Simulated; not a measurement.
# The substitutional impurity In_Mg in MgF2 (P4_2/mnm) at charge +1

Aim: the structure, spin and electronic states of In_Mg in MgF2 (P4_2/mnm) with charge +1. The model is a cell of 72 host atoms with 1 Mg taken out and 1 In put in.

Method: plane-wave PAW DFT, PBEsol; relaxation and single points of a defect supercell at fixed charge in a uniform background.

### Step 1. The starting structure

The cell holds 72 atoms: 23 Mg, 48 F and 1 In. Its edges and angles: a = 9.279 Å, b = 9.279 Å, c = 9.191 Å, α = 90.0°, β = 90.0°, γ = 90.0°. It derives from MgF2 (space group P4_2/mnm). Nearest the centre at fractional (0.500, 0.500, 0.667): In68 at 0.00 Å, F15 at 1.99 Å, F71 at 1.99 Å, F28 at 2.00 Å, F54 at 2.00 Å, F34 at 2.00 Å, F48 at 2.00 Å, Mg62 at 3.06 Å. The cell carries charge +1.

Known beforehand: the electronic dielectric constant, (2.03, 2.03, 2.06), and the static one, (5.73, 5.73, 4.84), from a response run on this crystal (DFPT, PBEsol) at that run's own cell.

The cell's shortest repeat is 9.2 Å.

### Step 2. Relaxing the atoms, PBEsol

Random displacements of about 0.05 Å break the site symmetry at the start, so that the relaxation can reach a distorted minimum if there is one. Forces are taken at one point at (¼, ¼, ¼). The cell holds 1 electron fewer than the neutral one, with a uniform background that keeps it neutral on the whole.

The input, qp1.relax/input.yaml:

```yaml
crystal:
  lattice:
    - [9.27873723, 0.0, 0.0]
    - [0.0, 9.27873723, 0.0]
    - [0.0, 0.0, 9.19092355]
  atoms:
    - { symbol: Mg, position: [0.25, 0.25, 0.16666667] }
    - { symbol: Mg, position: [0.0, 0.0, 0.0] }
    - { symbol: F, position: [0.34826869, 0.34826869, 0.0] }
    - { symbol: F, position: [0.40173131, 0.09826869, 0.16666667] }
    - { symbol: F, position: [0.15173131, 0.15173131, 0.0] }
    - { symbol: F, position: [0.09826869, 0.40173131, 0.16666667] }
    - { symbol: Mg, position: [0.25, 0.25, 0.5] }
    - { symbol: Mg, position: [0.0, 0.0, 0.33333333] }
    - { symbol: F, position: [0.34826869, 0.34826869, 0.33333333] }
    - { symbol: F, position: [0.40173131, 0.09826869, 0.5] }
    - { symbol: F, position: [0.15173131, 0.15173131, 0.33333333] }
    - { symbol: F, position: [0.09826869, 0.40173131, 0.5] }
    - { symbol: Mg, position: [0.25, 0.25, 0.83333333] }
    - { symbol: Mg, position: [0.0, 0.0, 0.66666667] }
    - { symbol: F, position: [0.34826869, 0.34826869, 0.66666667] }
    - { symbol: F, position: [0.40173131, 0.09826869, 0.83333333] }
    - { symbol: F, position: [0.15173131, 0.15173131, 0.66666667] }
    - { symbol: F, position: [0.09826869, 0.40173131, 0.83333333] }
    - { symbol: Mg, position: [0.25, 0.75, 0.16666667] }
    - { symbol: Mg, position: [0.0, 0.5, 0.0] }
    - { symbol: F, position: [0.34826869, 0.84826869, 0.0] }
    - { symbol: F, position: [0.40173131, 0.59826869, 0.16666667] }
    - { symbol: F, position: [0.15173131, 0.65173131, 0.0] }
    - { symbol: F, position: [0.09826869, 0.90173131, 0.16666667] }
    - { symbol: Mg, position: [0.25, 0.75, 0.5] }
    - { symbol: Mg, position: [0.0, 0.5, 0.33333333] }
    - { symbol: F, position: [0.34826869, 0.84826869, 0.33333333] }
    - { symbol: F, position: [0.40173131, 0.59826869, 0.5] }
    - { symbol: F, position: [0.15173131, 0.65173131, 0.33333333] }
    - { symbol: F, position: [0.09826869, 0.90173131, 0.5] }
    - { symbol: Mg, position: [0.25, 0.75, 0.83333333] }
    - { symbol: Mg, position: [0.0, 0.5, 0.66666667] }
    - { symbol: F, position: [0.34826869, 0.84826869, 0.66666667] }
    - { symbol: F, position: [0.40173131, 0.59826869, 0.83333333] }
    - { symbol: F, position: [0.15173131, 0.65173131, 0.66666667] }
    - { symbol: F, position: [0.09826869, 0.90173131, 0.83333333] }
    - { symbol: Mg, position: [0.75, 0.25, 0.16666667] }
    - { symbol: Mg, position: [0.5, 0.0, 0.0] }
    - { symbol: F, position: [0.84826869, 0.34826869, 0.0] }
    - { symbol: F, position: [0.90173131, 0.09826869, 0.16666667] }
    - { symbol: F, position: [0.65173131, 0.15173131, 0.0] }
    - { symbol: F, position: [0.59826869, 0.40173131, 0.16666667] }
    - { symbol: Mg, position: [0.75, 0.25, 0.5] }
    - { symbol: Mg, position: [0.5, 0.0, 0.33333333] }
    - { symbol: F, position: [0.84826869, 0.34826869, 0.33333333] }
    - { symbol: F, position: [0.90173131, 0.09826869, 0.5] }
    - { symbol: F, position: [0.65173131, 0.15173131, 0.33333333] }
    - { symbol: F, position: [0.59826869, 0.40173131, 0.5] }
    - { symbol: Mg, position: [0.75, 0.25, 0.83333333] }
    - { symbol: Mg, position: [0.5, 0.0, 0.66666667] }
    - { symbol: F, position: [0.84826869, 0.34826869, 0.66666667] }
    - { symbol: F, position: [0.90173131, 0.09826869, 0.83333333] }
    - { symbol: F, position: [0.65173131, 0.15173131, 0.66666667] }
    - { symbol: F, position: [0.59826869, 0.40173131, 0.83333333] }
    - { symbol: Mg, position: [0.75, 0.75, 0.16666667] }
    - { symbol: Mg, position: [0.5, 0.5, 0.0] }
    - { symbol: F, position: [0.84826869, 0.84826869, 0.0] }
    - { symbol: F, position: [0.90173131, 0.59826869, 0.16666667] }
    - { symbol: F, position: [0.65173131, 0.65173131, 0.0] }
    - { symbol: F, position: [0.59826869, 0.90173131, 0.16666667] }
    - { symbol: Mg, position: [0.75, 0.75, 0.5] }
    - { symbol: Mg, position: [0.5, 0.5, 0.33333333] }
    - { symbol: F, position: [0.84826869, 0.84826869, 0.33333333] }
    - { symbol: F, position: [0.90173131, 0.59826869, 0.5] }
    - { symbol: F, position: [0.65173131, 0.65173131, 0.33333333] }
    - { symbol: F, position: [0.59826869, 0.90173131, 0.5] }
    - { symbol: Mg, position: [0.75, 0.75, 0.83333333] }
    - { symbol: In, position: [0.5, 0.5, 0.66666667] }
    - { symbol: F, position: [0.84826869, 0.84826869, 0.66666667] }
    - { symbol: F, position: [0.90173131, 0.59826869, 0.83333333] }
    - { symbol: F, position: [0.65173131, 0.65173131, 0.66666667] }
    - { symbol: F, position: [0.59826869, 0.90173131, 0.83333333] }
  host:
    repeats: [2, 2, 3]
    atoms:
      - { symbol: Mg, position: [0.5, 0.5, 0.5] }
      - { symbol: Mg, position: [0.0, 0.0, 0.0] }
      - { symbol: F, position: [0.69653738, 0.69653738, 0.0] }
      - { symbol: F, position: [0.80346262, 0.19653738, 0.5] }
      - { symbol: F, position: [0.30346262, 0.30346262, 0.0] }
      - { symbol: F, position: [0.19653738, 0.80346262, 0.5] }
total_charge: 1
basis:
  ecutwfc: 420
  xc_grid: 2
hamiltonian:
  xc: pbesol
  pseudopotentials: { kind: paw, paw: { folder: soft_1 }, xc_functional: pbe }
kpoints:
  mp_grid: { grid: [1, 1, 1], shift: [0.25, 0.25, 0.25] }
scf:
  occupations: { method: fixed }
  max_iter: 60
output:
  forces: true
  charged_corrections:
    epsilon: [2.03, 2.03, 2.06]
    static_epsilon: [5.73, 5.73, 4.84]
    defect_position: [0.5, 0.5, 0.666667]
relax:
  f_tol: 0.02
  max_steps: 80
  random_displacement: { amplitude: 0.05, seed: 4335 }
checkpoint:
  write: "../qp1.relax.run"
  compress: false
  write_wavefunctions: true
  write_every: 100000
```

Started as:

```console
$ dft run input.yaml --threads 4 --pin off --max-ram 7536MiB --backend cpu --events-out ev --progress --plain --runs-dir out
```

Numbers of over 12 decimals in the logs are rounded to 6 here.

Log:

```text
[... repeated set-up lines and file paths are left out, and long positions are rounded to six places ...]
Engine: dft, aarch64-unknown-linux-gnu
Pseudopotentials: kind: paw
Pseudopotential: Mg, paw, valence charge 10, recommended cutoff 420 eV (normal), soft_1/Mg.paw
Pseudopotential: F, paw, valence charge 7, recommended cutoff 420 eV (normal), soft_1/F.paw
Pseudopotential: In, paw, valence charge 13, recommended cutoff 420 eV (normal), soft_1/In.paw
Functional definition: PBEsol
  exchange = pbesol_x
  correlation = pbesol_c
Crystal: 72 atoms, lattice volume = 791.292 Å³
Basis set: ecut = 420 eV, 15483 PW (Γ), exchange–correlation on 128×128×128 points (8 copies of the dense FFT grid, shifted against one another)
Bands: 361, of which v1, the nominal top of the filled ones, is band 289 counted from 1 (288 counted from 0)
Symmetry: 1 space group operations
k-points: 1
Non-local potential: Mg, projectors of the file, l = 0: 3, l = 1: 2, l = 2: 1
Non-local potential: F, projectors of the file, l = 0: 2, l = 1: 2, l = 2: 1
Non-local potential: In, projectors of the file, l = 0: 2, l = 1: 2, l = 2: 2, l = 3: 1
PAW form: soft (Blöchl's): semilocal exchange-correlation on the pseudo side does not see the compensation charge
PAW frozen core: Mg, regenerated for the run's functional, and the local potential with it (the file was generated under x = pbe(κ = 0.804, μ = 0.219515), c = pbe(β = 0.066725))
PAW frozen core: F, regenerated for the run's functional, and the local potential with it (the file was generated under x = pbe(κ = 0.804, μ = 0.219515), c = pbe(β = 0.066725))
PAW frozen core: In, regenerated for the run's functional, and the local potential with it (the file was generated under x = pbe(κ = 0.804, μ = 0.219515), c = pbe(β = 0.066725))
PAW one-centre angular grid: Mg, 110 points (default); XC on 64 Gauss nodes
PAW one-centre angular grid: F, 110 points (default); XC on 64 Gauss nodes
PAW one-centre angular grid: In, 590 points (default); XC on 64 Gauss nodes
Initial density: superposition of atomic densities (chi_scale 0.1, normalization cell, long waves kept (reshape's long-wave potential 0.20 eV rms))
Initial wavefunctions: pseudopotential atomic-orbital guess
Functional: x = pbesol(κ = 0.804, μ = 0.123457), c = pbesol(β = 0.046)
SCF iter   1: F=—  HF=-88071.512671 eV  |F-HF|=—  |Δ(HF+E_count)|=         —  Δρ=1.17e-1  dr2=7.33e1  ethr=3.10e-3  ⟨swp⟩=5.0  Hψ=1069  notcnv=0  defer=70
preconditioner: auto → Resta (q_TF=auto, 2.589 Å⁻¹)  ε∞=3.0  [insulator: Δε(μ)=5.273 eV  Ē_g=18.598 eV  n_scr=250 (ndim 8)  ℏωp=26.2 eV  f_vac=0.004  ε∞_Penn≈3.0]
SCF iter   2: F=—  HF=-88048.960414 eV  |F-HF|=—  |Δ(HF+E_count)|=    2.26e1  Δρ=4.90e-2  dr2=1.65e1  ethr=3.10e-3  ⟨swp⟩=3.0  Hψ=658  notcnv=0  defer=70
SCF iter   3: F=—  HF=-88045.435416 eV  |F-HF|=—  |Δ(HF+E_count)|=    3.52e0  Δρ=1.89e-2  dr2=2.92e0  ethr=2.86e-3  ⟨swp⟩=3.0  Hψ=564  notcnv=0  defer=70
SCF iter   4: F=—  HF=-88044.705633 eV  |F-HF|=—  |Δ(HF+E_count)|=   7.30e-1  Δρ=4.26e-3  dr2=1.78e-1  ethr=5.04e-4  ⟨swp⟩=2.0  Hψ=533  notcnv=0  defer=68
SCF iter   5: F=—  HF=-88044.710212 eV  |F-HF|=—  |Δ(HF+E_count)|=   4.58e-3  Δρ=1.44e-3  dr2=1.17e-2  ethr=3.07e-5  ⟨swp⟩=3.0  Hψ=566  notcnv=0  defer=70
SCF iter   6: F=—  HF=-88044.721192 eV  |F-HF|=—  |Δ(HF+E_count)|=   1.10e-2  Δρ=9.12e-4  dr2=3.58e-3  ethr=2.03e-6  ⟨swp⟩=3.0  Hψ=565  notcnv=0  defer=70
SCF iter   7: F=—  HF=-88044.722482 eV  |F-HF|=—  |Δ(HF+E_count)|=   1.29e-3  Δρ=1.57e-4  dr2=1.20e-4  ethr=6.19e-7  ⟨swp⟩=2.0  Hψ=569  notcnv=0  defer=70
SCF iter   8: F=—  HF=-88044.722676 eV  |F-HF|=—  |Δ(HF+E_count)|=   1.94e-4  Δρ=5.18e-5  dr2=1.26e-5  ethr=2.07e-8  ⟨swp⟩=2.0  Hψ=562  notcnv=0  defer=70
SCF iter   9: F=-88044.722684 eV  HF=-88044.722684 eV  |F-HF|=5.72e-7  |Δ(HF+E_count)|=   7.95e-6  Δρ=1.30e-5  dr2=8.86e-7  ethr=1.73e-9  ⟨swp⟩=4.0  Hψ=1002  notcnv=0
SCF 1 converged in 9 iterations: F = -88044.722684 eV  dr2 = 8.86e-7
  greatest PAW one-centre occupation: 1.000 electrons in one spin orbital (limit 2), on the Mg atom at site 55 (counted from 0), in its partial waves of l = 0
relax step   1: F+E_penalty+E_count = -88044.72268408 eV  Δ(F+E_penalty+E_count) = +0.000e0 eV  max|allowed force component| = 1.409e0 eV/Å  Δτ_max = 0.0000 Å  (9 SCF iters, dr2 threshold 1.00e-5 eV, accepted)
[... the SCF cycles and remarks between the steps are left out from here to the last step ...]
relax step   2: F+E_penalty+E_count = -88045.66258119 eV  Δ(F+E_penalty+E_count) = -9.399e-1 eV  max|allowed force component| = 8.621e-1 eV/Å  Δτ_max = 0.0727 Å  (5 SCF iters, dr2 threshold 1.00e-4 eV, accepted)
relax step   3: F+E_penalty+E_count = -88046.16099475 eV  Δ(F+E_penalty+E_count) = -4.984e-1 eV  max|allowed force component| = 1.903e-2 eV/Å  Δτ_max = 0.0896 Å  (5 SCF iters, dr2 threshold 4.65e-5 eV, accepted)
iter 1 solved again at ethr=6.96e-9 eV; its pass at ethr=3.10e-3 eV (dr2=4.02e-5 eV) is discarded
SCF iter   1: F=—  HF=-88046.160835 eV  |F-HF|=—  |Δ(HF+E_count)|=         —  Δρ=9.08e-5  dr2=4.03e-5  ethr=6.96e-9  ⟨swp⟩=1.0  Hψ=880  notcnv=0  defer=68
SCF iter   2: F=—  HF=-88046.160996 eV  |F-HF|=—  |Δ(HF+E_count)|=   1.61e-4  Δρ=4.63e-5  dr2=1.34e-5  ethr=6.96e-9  ⟨swp⟩=3.0  Hψ=542  notcnv=0  defer=68
SCF iter   3: F=—  HF=-88046.161004 eV  |F-HF|=—  |Δ(HF+E_count)|=   8.08e-6  Δρ=2.45e-5  dr2=3.35e-6  ethr=2.31e-9  ⟨swp⟩=2.0  Hψ=490  notcnv=0  defer=68
SCF iter   4: F=—  HF=-88046.161005 eV  |F-HF|=—  |Δ(HF+E_count)|=   6.26e-7  Δρ=4.15e-6  dr2=1.28e-7  ethr=5.80e-10  ⟨swp⟩=2.0  Hψ=490  notcnv=0  defer=68
SCF iter   5: F=-88046.161005 eV  HF=-88046.161005 eV  |F-HF|=5.95e-9  |Δ(HF+E_count)|=   7.99e-8  Δρ=2.09e-6  dr2=2.11e-8  ethr=1.73e-11  ⟨swp⟩=4.0  Hψ=1002  notcnv=0
SCF 4 converged in 5 iterations: F = -88046.161005 eV  dr2 = 2.11e-8
relax step   4: F+E_penalty+E_count = -88046.16100486 eV  Δ(F+E_penalty+E_count) = -1.011e-5 eV  max|allowed force component| = 1.934e-2 eV/Å  Δτ_max = 0.0000 Å  (5 SCF iters, accepted)
NSCF: frozen V_eff on 1 k-points
the band table was solved once a step of the walk had ended and its energy, with any forces and stress, was formed, with the checks that follow a solve (1505 applications of the Hamiltonian). They found nothing against the state; [...]
SCF converged after 5 iterations
Free energy (F): -88046.161005 eV
Harris-Foulkes:  -88046.161005 eV  (|F-HF|=5.95e-9)
Internal energy: -88046.161005 eV  (E = F + TS)
E sigma→0 (E₀):  -88046.161005 eV
Fermi energy:    2.377288 eV
--- Per-component energies (eV) ---
  E_band       = -9516.782094
  E_kinetic    = 11389.599835
  E_local      = -65548.993445  (includes V_loc(G=0)·N_el)
  E_nonlocal   = 9023.331553
  E_hartree    = 22989.401773
  E_xc         = -4412.043187
  E_vxc        = -5605.724483  (∫ρ·V_xc dr)
  E_paw        = -20328.110177  (= ΣΔE_a)
  E_vpaw       = -4753.839659  (= ΣTr[D̂ρ^β])
  E_aug_tail   = 0.030635  (compensation charges beyond the density's cutoff)
  E_ewald      = -41163.004976
  E_core_change = 3.626985  (= ΣΔE_core)
  E_smearing   = -0.000000  (= −TS)
  E_closure    = 0.000000  (closes the sum)
  E_deformation_potential = 13.051045  (in the stress; not in F)
  Σ components = -88046.161005   (vs F -88046.161005, Δ=0.00e0)
--- Forces (eV/Å), atoms counted from 1 ---
  atom   1  Mg     0.00735582     0.00838505    -0.00157178
  atom   2  Mg    -0.00026592     0.00077871    -0.00082610
  [... 12 atoms left out ...]
  atom  15  F     -0.00728758    -0.00320266     0.00321296
  [... 12 atoms left out ...]
  atom  28  F     -0.01060167     0.00483238     0.00114285
  [... 5 atoms left out ...]
  atom  34  F     -0.00766749     0.00997839     0.00162220
  atom  35  F     -0.01472952     0.00074985     0.00395919
  [... 12 atoms left out ...]
  atom  48  F      0.00482518    -0.00381319     0.00000347
  [... 5 atoms left out ...]
  atom  54  F      0.00639135    -0.00434024     0.00140550
  [... 1 atom left out ...]
  atom  56  Mg     0.00132159    -0.00654769    -0.00634370
  [... 5 atoms left out ...]
  atom  62  Mg     0.00416707    -0.00248440     0.00409171
  [... 5 atoms left out ...]
  atom  68  In     0.00085626     0.00186267    -0.00802852
  [... 2 atoms left out ...]
  atom  71  F     -0.00093333     0.00425777     0.00249845
  [... 1 atom left out ...]
  max |Σ_I F_I| component: 2.88e-5 eV/Å
--- Charged-cell corrections in eV (Makov–Payne, q = +1.000 e, ε = [5.730, 5.730, 4.840]) ---
  F (periodic)     = -88046.161005  (uncorrected; the corrections below are reported, never added to it)
  E_corr1          = +0.406973  (monopole, q²α_M/2ε̄L, of the cell on which ε is isotropic)
  F Makov-Payne    = -88045.754032  (F + E_corr1; no measured alignment; for a localised charge, not one spread in a band: unchecked)
  no potential alignment in this run, which stands beside a crystal: run the host's input off dft write-host-input, and read the two finished runs by dft place-levels (neither reads a slab, a wire or a sheet, whose cell leaves a vacuum)
--- Band table (eV) ---
  k-point 0: bands = ["-68.1796", "-68.1774", "-67.9984", "-67.9972", [... 353 left out ...] "17.9813", "18.0324", "18.0787", "18.0858"]
--- Relaxed structure (4 steps of the walk, 4 accepted, 0 SCFs on fresh bases) ---
  F+E_penalty+E_count = -88046.16100486 eV   max|allowed force component| = 1.934e-2 eV/Å
  atoms:
    - { symbol: Mg, position: [0.251338, 0.250447, 0.166909] }
    - { symbol: Mg, position: [0.000441, -0.000317, 0.002272] }
    [... 12 atoms left out ...]
    - { symbol: F, position: [0.343682, 0.342707, 0.666818] }
    [... 12 atoms left out ...]
    - { symbol: F, position: [0.400486, 0.600230, 0.492372] }
    [... 5 atoms left out ...]
    - { symbol: F, position: [0.400214, 0.599943, 0.841394] }
    - { symbol: F, position: [0.157174, 0.648532, 0.666718] }
    [... 12 atoms left out ...]
    - { symbol: F, position: [0.600633, 0.399288, 0.492227] }
    [... 5 atoms left out ...]
    - { symbol: F, position: [0.600610, 0.399222, 0.841510] }
    [... 1 atom left out ...]
    - { symbol: Mg, position: [0.500406, 0.499775, 0.008090] }
    [... 5 atoms left out ...]
    - { symbol: Mg, position: [0.500314, 0.499744, 0.325658] }
    [... 5 atoms left out ...]
    - { symbol: In, position: [0.500481, 0.499564, 0.666911] }
    [... 2 atoms left out ...]
    - { symbol: F, position: [0.657569, 0.656205, 0.666925] }
    [... 1 atom left out ...]
```

It took 56 s on 4 threads of Arm Neoverse V1, shared host; peak memory 1.8 GiB; 3.5 min of CPU time.

The steps of the relaxation:

```
step  energy less that of the first step (eV)  largest force component (eV/Å)
   1                                   0.0000                          1.4091
   2                                  -0.9399                          0.8621
   3                                  -1.4383                          0.0190
   4                                  -1.4383                          0.0193
```

The atoms that moved most (Å, from the sites as typed, ahead of the random displacement, the mean shift of all atoms taken out):

```
atom      dx      dy      dz  length
Mg67   0.059   0.058   0.036   0.090
Mg13  -0.057  -0.058   0.036   0.089
 Mg7  -0.058  -0.057  -0.034   0.089
Mg61   0.056   0.056  -0.035   0.087
 F54   0.018  -0.020   0.073   0.078
 F48   0.018  -0.019  -0.073   0.078
 F34  -0.018   0.019   0.072   0.077
 F28  -0.016   0.022  -0.072   0.077
```

The largest force component ends at 0.0193 eV/Å, within the tolerance of 0.02 eV/Å. The energy fell by 1.44 eV, counted from the randomly displaced start.

Neighbours of In68 at the end:

```
atom  distance (Å)
 F15         2.058
 F71         2.058
 F34         2.075
 F54         2.075
 F28         2.075
 F48         2.075
Mg56         3.136
Mg62         3.136
```

[end of part 1 of 2]

[Logs are printed without paths, hosts, clocks, repeated set-up lines and the standing remarks that a program may print on its own settings, such as how far it seeks lower states.]

[Hosts, paths, dates, database ids (printed as entryN), source tags and the programs' standing remarks are cut or masked in the printed files.]

[A defect's name tells the site on which it was built; relaxed atoms can leave that site.]

[For some hosts the program warned that the k-mesh of the response run may be too coarse for force constants and the static dielectric constant; such warnings are not shown here.]
